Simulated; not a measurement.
# PtCl2: complex band structure, part 2 of 2

How good a tunnel barrier is PtCl2, and along which direction does it leak most?

PBE DFT, plane waves, PAW files (the session's first sound run).

So far, gap on path (eV): step 2 (band edges, PBE) 0.833; step 5 (LDA) 0.663.

## (6) Complex bands at another level

This step: LDA DFT, plane waves, PAW files; complex bands by layer matching along the plane's normal.

The complex bands at that level, over its own gap, at (0, 0) and (-0.0026, 0.263).

Contents of input.yaml:

```yaml
crystal:
  lattice:
    - [7.40393266, 0.0, 0.0]
    - [0.0, 3.4222265, 0.0]
    - [1.6830737465, 1.71111325, 5.9894998447]
  atoms:
    - { symbol: Pt, position: [0.24366881, 0.4773725, 0.045255] }
    - { symbol: Pt, position: [0.75633119, 0.5226275, 0.954745] }
    - { symbol: Cl, position: [0.19395243, 0.84768823, 0.30462354] }
    - { symbol: Cl, position: [0.80604757, 0.15231177, 0.69537646] }
    - { symbol: Cl, position: [0.7092611, 0.89299651, 0.21400698] }
    - { symbol: Cl, position: [0.2907389, 0.10700349, 0.78599302] }
kpoints:
  mp_grid: { grid: [3, 7, 7] }
scf:
  occupations: { method: fixed }
hamiltonian:
  xc: lda
output:
  eigenvalues: true
  transmission:
    leads: [[0, 0]]
    kpoints: [[0.0, 0.0], [-0.0026, 0.263]]
    e_range: [-1.0, 1.66]
    de: 0.07
```

Command:

```bash
$ dft run input.yaml --threads 2 --pin off --max-ram 4096MiB --backend cpu --events-out ev --progress --plain --runs-dir out
```

Numbers of over 12 decimals in the logs are rounded to 6 here.

What it wrote:

```text
[...]
Crystal: 6 atoms, lattice volume = 151.762 Å³
Basis set: ecut = 420 eV, 2979 PW (Γ)
Bands: 39, of which v1, the nominal top of the filled ones, is band 32 counted from 1 (31 counted from 0)
Symmetry: 4 space group operations
[...]
k-points: 44 of 147
[...]
SCF iter   1: F=—  HF=-28667.856358 eV  |F-HF|=—  |Δ(HF+E_count)|=         —  Δρ=6.85e-3  dr2=5.97e-2  ethr=1.77e-3  ⟨swp⟩=4.9  Hψ=6121  notcnv=0  defer=215
[...]
SCF iter   8: F=-28667.837817 eV  HF=-28667.837817 eV  |F-HF|=5.35e-10  |Δ(HF+E_count)|=   5.14e-8  Δρ=1.58e-6  dr2=1.14e-8  ethr=1.56e-10  ⟨swp⟩=9.6  Hψ=5517  notcnv=0
SCF 1 converged in 8 iterations: F = -28667.837817 eV  dr2 = 1.14e-8
[...]
transmission: 10 of 20 steps passed
transmission: 20 of 20 steps passed
SCF converged after 8 iterations
Free energy (F): -28667.837817 eV
[...]
Internal energy: -28667.837817 eV  (E = F + TS)
E sigma→0 (E₀):  -28667.837817 eV
Fermi energy:    5.477154 eV
[...]
--- Band table (eV; the first three rows and the last of 44) ---
  k-point 0: bands = [... 28 lower, 4.0073, 5.0853, 5.2492, 5.3550, 6.9620, 7.1261, 8.7614, 9.9314, ... 3 higher]
  k-point 1: bands = [... 28 lower, 4.0073, 5.1112, 5.2302, 5.3808, 7.0135, 7.1490, 8.9764, 9.8718, ... 3 higher]
  k-point 2: bands = [... 28 lower, 4.0075, 5.0998, 5.2379, 5.4350, 7.1262, 7.2044, 9.5203, 9.9055, ... 3 higher]
  k-point 43: bands = [... 28 lower, 4.1787, 4.7892, 5.0316, 5.1670, 6.8524, 7.0056, 9.6056, 9.7912, ... 3 higher]
--- Transmission ---
  basis      : 223 plane waves across, 10 finite elements along
  points     : 2, as listed
[...]
crystal 0  : Cl4Pt2, at the sites [0, 0], period 5.9895 Å: whole cells are its period
[...]
channels       : 0.000000e0 a spin
[...]
slowest decay  : 0.2284 /Å at (-0.0026, 0.2630)
```

It took 75 s on 2 threads of Arm Neoverse N1, shared host; peak memory 0.63 GiB.

This step gave:

```yaml
level_to_which_the_leads_are_filled: 0.3599 eV from the Fermi level
decay_constant_at_the_filling_level_zone_centre: 0.3873 Å⁻¹
decay_constant_at_the_filling_level_slowest_listed_point: 0.2284 Å⁻¹
```

K parallel (0, 0); values up to 1.5 1/Å, a degenerate pair printed once or twice; energies at which all values exceed this have no row. Table of Im kz of the slowest decaying states by energy, zero at the highest filled level on the SCF mesh:

```csv
energy (eV),decay 1 (Å⁻¹),decay 2 (Å⁻¹),decay 3 (Å⁻¹),decay 4 (Å⁻¹)
-1.00,0.349,0.355,0.396,0.567
-0.79,0.315,0.344,0.365,0.562
-0.65,0.281,0.288,0.367,0.557
-0.44,0.156,0.362,0.480,0.548
-0.23,0.299,0.414,0.535,0.561
-0.02,0.390,0.444,0.454,0.519
0.12,0.290,0.390,0.464,0.507
0.33,0.387,0.435,0.462,0.484
0.54,0.384,0.457,0.462,0.513
0.68,0.380,0.435,0.463,0.550
0.89,0.374,0.393,0.465,0.562
1.10,0.335,0.367,0.466,0.512
1.31,0.244,0.358,0.438,0.465
1.45,0.116,0.350,0.362,0.464
1.66,0.338,0.461,0.679,0.687
```

K parallel (-0.0026, 0.263); values up to 1.5 1/Å, a degenerate pair printed once or twice; energies at which all values exceed this have no row. The Im kz of the slowest decaying states by energy, zero at the highest filled level on the SCF mesh:

```csv
energy (eV),decay 1 (Å⁻¹),decay 2 (Å⁻¹),decay 3 (Å⁻¹),decay 4 (Å⁻¹)
-1.00,0.213,0.214,0.243,0.365
-0.86,0.280,0.280,0.280,0.441
-0.79,0.276,0.276,0.295,0.423
-0.65,0.311,0.399,0.402,0.520
-0.58,0.153,0.311,0.424,0.426
-0.44,0.312,0.411,0.444,0.446
-0.37,0.308,0.442,0.445,0.473
-0.23,0.341,0.381,0.417,0.447
-0.16,0.317,0.458,0.486,0.489
-0.02,0.298,0.478,0.534,0.540
0.05,0.287,0.477,0.561,0.570
0.19,0.262,0.458,0.575,0.578
0.26,0.247,0.444,0.564,0.574
0.40,0.207,0.409,0.538,0.597
0.47,0.181,0.389,0.534,0.604
0.61,0.102,0.343,0.528,0.607
0.68,0.315,0.526,0.605,0.606
0.82,0.238,0.523,0.602,0.603
0.89,0.179,0.522,0.600,0.601
1.03,0.519,0.598,0.598,0.637
1.10,0.518,0.596,0.597,0.640
1.24,0.0893,0.515,0.593,0.594
1.31,0.182,0.513,0.592,0.592
1.45,0.140,0.273,0.510,0.588
1.52,0.169,0.302,0.508,0.587
1.66,0.211,0.347,0.504,0.583
```

At the listed wavevectors the last open channel is at -0.02 eV and the next at +0.68 eV on the grid. At +0.33 eV, the grid energy nearest the filling level (the middle of the gap on the SCF mesh), the slowest state at the listed wavevectors decays with κ = 0.228 Å⁻¹, its amplitude falling by e over 4.4 Å; the first such run, plane (100), gave 0.247 Å⁻¹ over as many of its listed wavevectors.

## (7) The same cell, other settings

This step: PBE DFT, plane waves, PAW files; complex bands by layer matching along the plane's normal; changed: basis.ecutrho_ratio = 2, scf.max_iter = 80.

This run repeats an earlier one, its twin (the complex run, plane (100)), with two settings changed (scf.max_iter, basis.ecutrho_ratio; files written aside). The setting was drawn as a possible misstep, on purpose. Where the input is shown as a difference, that is against the step before, not the twin.

Edit input.yaml of step 6 so:

```diff
@@ -16,4 +16,5 @@
   occupations: { method: fixed }
+  max_iter: 80
 hamiltonian:
-  xc: lda
+  xc: pbe
 output:
@@ -22,4 +23,6 @@
     leads: [[0, 0]]
-    kpoints: [[0.0, 0.0], [-0.0026, 0.263]]
-    e_range: [-1.0, 1.66]
+    kpoints: [[0.0, 0.0], [-0.0026, 0.263], [0.5, 0.0]]
+    e_range: [-1.0, 1.83]
     de: 0.07
+basis:
+  ecutrho_ratio: 2
```

What it wrote:

```text
Error: output.transmission: <on plane waves> with basis.ecutrho_ratio < 4 — the transmission reads the potential up to twice the cutoff's wavenumber, and below a ratio of 4 the run has it in part; raise basis.ecutrho_ratio to 4 or more, or drop output.transmission
```

Wall time 0.04 s (2 threads); peak memory 0.031 GiB.

The input was rejected at the start.

The program's message: “Error: output.transmission: <on plane waves> with basis.ecutrho_ratio < 4 — the transmission reads the potential up to twice the cutoff's wavenumber, and below a ratio of 4 the run has it in part; rai …”

The change that led to it: basis.ecutrho_ratio = 2.

## (8) The same cell, other settings: hamiltonian.hubbard

This step: PBE DFT, plane waves, PAW files; complex bands by layer matching along the plane's normal; changed: hamiltonian.hubbard = {"sites": [{"species": "Pt", "l": "d", "u_eff": 4.0}], "double_counting": "amf"}.

This run repeats an earlier one, its twin (the complex run, plane (100)), with two settings changed (hamiltonian.hubbard.sites, hamiltonian.hubbard.double_counting; files written aside). It is meant to test what a Hubbard term shifts. Where the input is shown as a difference, that is against the step before, not the twin.

Edit input.yaml of step 7 so:

```diff
@@ -16,5 +16,5 @@
   occupations: { method: fixed }
-  max_iter: 80
 hamiltonian:
   xc: pbe
+  hubbard: { sites: [{ species: Pt, l: d, u_eff: 4.0 }], double_counting: amf }
 output:
@@ -26,3 +26 @@
     de: 0.07
-basis:
-  ecutrho_ratio: 2
```

What it wrote:

```text
Pt: projections on atomic orbitals take those of the free atom [Kr 4d10 4f14] 5s2 5p6 5d9 6s1, of charge +0.00 (hamiltonian.pseudopotentials.projection_atoms); the dataset's partial waves leave at most 9.1e-5 of an orbital's norm unspanned inside its sphere
Cl: projections on atomic orbitals take those of the free atom [Ne] 3s2 3p5, of charge +0.00 (hamiltonian.pseudopotentials.projection_atoms); the dataset's partial waves leave at most 2.1e-7 of an orbital's norm unspanned inside its sphere
[...]
Crystal: 6 atoms, lattice volume = 151.762 Å³
Basis set: ecut = 420 eV, 2979 PW (Γ)
Bands: 39, of which v1, the nominal top of the filled ones, is band 32 counted from 1 (31 counted from 0)
Symmetry: 4 space group operations
[...]
k-points: 44 of 147
[...]
SCF iter   1: F=—  HF=-29367.966671 eV  |F-HF|=—  |Δ(HF+E_count)|=         —  Δρ=6.38e-2  dr2=7.10e0  ethr=3.10e-3  ⟨swp⟩=4.4  Hψ=5892  notcnv=0  defer=200
[...]
SCF iter   9: F=-29367.811222 eV  HF=-29367.811222 eV  |F-HF|=4.63e-9  |Δ(HF+E_count)|=   3.66e-7  Δρ=3.97e-6  dr2=3.72e-8  ethr=1.56e-10  ⟨swp⟩=11.2  Hψ=6681  notcnv=0
SCF 1 converged in 9 iterations: F = -29367.811222 eV  dr2 = 3.72e-8
[...]
transmission: 10 of 30 steps passed
transmission: 20 of 30 steps passed
transmission: 30 of 30 steps passed
SCF converged after 9 iterations
Free energy (F): -29367.811222 eV
[...]
Internal energy: -29367.811222 eV  (E = F + TS)
E sigma→0 (E₀):  -29367.811222 eV
Fermi energy:    5.336360 eV
[...]
DFT+U double counting: amf (around mean field; hamiltonian.hubbard.double_counting)
--- Band table (eV; the first three rows and the last of 44) ---
  k-point 0: bands = [... 28 lower, 3.4756, 4.8611, 5.0560, 5.1880, 8.0241, 8.1779, 9.2475, 10.3638, ... 3 higher]
  k-point 1: bands = [... 28 lower, 3.4757, 4.8981, 5.0286, 5.2204, 8.0720, 8.1992, 9.4547, 10.3152, ... 3 higher]
  k-point 2: bands = [... 28 lower, 3.4757, 4.8935, 5.0280, 5.2864, 8.1777, 8.2508, 9.9736, 10.3466, ... 3 higher]
  k-point 43: bands = [... 28 lower, 3.9326, 4.5716, 4.9063, 5.0620, 8.0183, 8.1493, 9.9934, 10.1751, ... 3 higher]
Occupation matrices written to <dir>
--- Transmission ---
  basis      : 223 plane waves across, 10 finite elements along
  points     : 3, as listed
[...]
crystal 0  : Cl4Pt2, at the sites [0, 0], period 5.9895 Å: whole cells are its period
[...]
channels       : 0.000000e0 a spin
[...]
slowest decay  : 0.3920 /Å at (0.0000, 0.0000)
```

Run time: 2.1 min. Hardware: 2 threads; peak memory 0.76 GiB; 3.4 min of CPU time.

This step gave:

```yaml
free_energy: -29367.8112 eV
fermi_energy: 5.336 eV
gap_on_the_k_mesh: 2.096 eV
level_to_which_the_leads_are_filled: 1.048 eV from the Fermi level
decay_constant_at_the_filling_level_zone_centre: 0.3920 Å⁻¹
decay_constant_at_the_filling_level_slowest_listed_point: 0.392 Å⁻¹
```

K parallel (0, 0); values up to 1.5 1/Å, a degenerate pair printed once or twice; energies at which all values exceed this have no row. The Im kz of the slowest decaying states by energy, zero at the highest filled level on the SCF mesh:

```csv
energy (eV),decay 1 (Å⁻¹),decay 2 (Å⁻¹),decay 3 (Å⁻¹),decay 4 (Å⁻¹)
-1.00,0.295,0.328,0.345,0.518
-0.86,0.277,0.311,0.337,0.506
-0.72,0.247,0.259,0.344,0.489
-0.58,0.158,0.187,0.348,0.465
-0.44,0.342,0.434,0.616,0.645
-0.30,0.309,0.406,0.615,0.625
-0.16,0.0811,0.325,0.332,0.395
-0.02,0.393,0.474,0.531,0.610
0.12,0.271,0.394,0.472,0.606
0.26,0.378,0.395,0.468,0.601
0.40,0.395,0.446,0.469,0.595
0.54,0.395,0.471,0.496,0.588
0.68,0.395,0.475,0.535,0.580
0.82,0.394,0.478,0.568,0.571
0.96,0.393,0.481,0.561,0.594
1.10,0.391,0.483,0.550,0.617
1.24,0.388,0.485,0.537,0.637
1.38,0.385,0.486,0.522,0.654
1.52,0.380,0.486,0.505,0.668
1.66,0.376,0.486,0.486,0.651
1.80,0.370,0.465,0.485,0.630
```

K parallel (-0.0026, 0.263); values up to 1.5 1/Å, a degenerate pair printed once or twice; energies at which all values exceed this have no row. The Im kz of the slowest decaying states by energy, zero at the highest filled level on the SCF mesh:

```csv
energy (eV),decay 1 (Å⁻¹),decay 2 (Å⁻¹),decay 3 (Å⁻¹),decay 4 (Å⁻¹)
-1.00,0.316,0.327,0.328,0.363
-0.86,0.356,0.356,0.371,0.407
-0.72,0.144,0.352,0.408,0.409
-0.58,0.201,0.462,0.464,0.465
-0.44,0.447,0.455,0.456,0.484
-0.30,0.473,0.475,0.476,0.491
-0.16,0.479,0.479,0.538,0.598
-0.02,0.481,0.481,0.561,0.683
0.12,0.481,0.481,0.575,0.656
0.26,0.479,0.479,0.580,0.645
0.40,0.476,0.476,0.576,0.642
0.54,0.472,0.472,0.569,0.640
0.68,0.466,0.559,0.639,0.639
0.82,0.459,0.460,0.549,0.638
0.96,0.451,0.451,0.537,0.636
1.10,0.441,0.441,0.525,0.634
1.24,0.428,0.428,0.512,0.632
1.38,0.411,0.412,0.498,0.629
1.52,0.362,0.417,0.488,0.625
1.66,0.307,0.410,0.482,0.621
1.80,0.248,0.385,0.481,0.616
```

K parallel (0.5, 0); values up to 1.5 1/Å, a degenerate pair printed once or twice; energies at which all values exceed this have no row. The Im kz of the slowest decaying states by energy, zero at the highest filled level on the SCF mesh:

```csv
energy (eV),decay 1 (Å⁻¹),decay 2 (Å⁻¹),decay 3 (Å⁻¹),decay 4 (Å⁻¹)
-1.00,0.340,0.602,0.612,0.612
-0.86,0.390,0.391,0.545,0.651
-0.72,0.367,0.367,0.372,0.653
-0.58,0.327,0.347,0.655,0.757
-0.44,0.253,0.296,0.325,0.655
-0.30,0.252,0.283,0.655,0.801
-0.16,0.163,0.333,0.653,0.813
-0.02,0.295,0.366,0.650,0.822
0.12,0.356,0.385,0.647,0.828
0.26,0.396,0.398,0.642,0.832
0.40,0.408,0.427,0.637,0.834
0.54,0.415,0.452,0.630,0.836
0.68,0.421,0.472,0.623,0.836
0.82,0.425,0.425,0.489,0.614
0.96,0.428,0.503,0.604,0.835
1.10,0.430,0.516,0.593,0.833
1.24,0.431,0.526,0.581,0.830
1.38,0.431,0.535,0.535,0.566
1.52,0.430,0.543,0.550,0.824
1.66,0.429,0.532,0.549,0.820
1.80,0.427,0.511,0.555,0.815
```

The filling level or the zero moved, so the decay constant is read at +1.03 eV here and at +0.47 eV in the twin, and the two can't be compared directly.

## (9) Outcome

```yaml
band_gap: 0.833 eV
least_decay_constant_at_mid_gap_normal_to_100: 0.247 Å⁻¹
least_decay_constant_on_a_mesh_normal_to_100: 0.261 Å⁻¹
least_decay_constant_lda: 0.228 Å⁻¹
```

What this shows: With PBE, the slowest decay at the wavevectors tried is κ = 0.247 Å⁻¹, normal to (100). Through such a film the transmission near mid-gap falls as exp(−2κd), a factor of ten every 4.7 Å. A free electron under a barrier of half the gap would need a mass of 0.56 mₑ to decay at this rate. The slowest decay isn't at the zone centre. With LDA the gap goes from 0.833 to 0.663 eV and the decay constant, over the first 2 listed wavevectors, from 0.247 to 0.228 Å⁻¹. A semilocal functional narrows gaps, while spin-orbit coupling, left out here, narrows them in compounds of heavy elements, so the error in κ can go either way.

[Logs are printed without paths, hosts, clocks, repeated set-up lines and the standing remarks that a program may print on its own settings, such as how far it seeks lower states.]

[Hosts, paths, dates, database ids (printed as entryN), source tags and the programs' standing remarks are cut or masked in the printed files.]
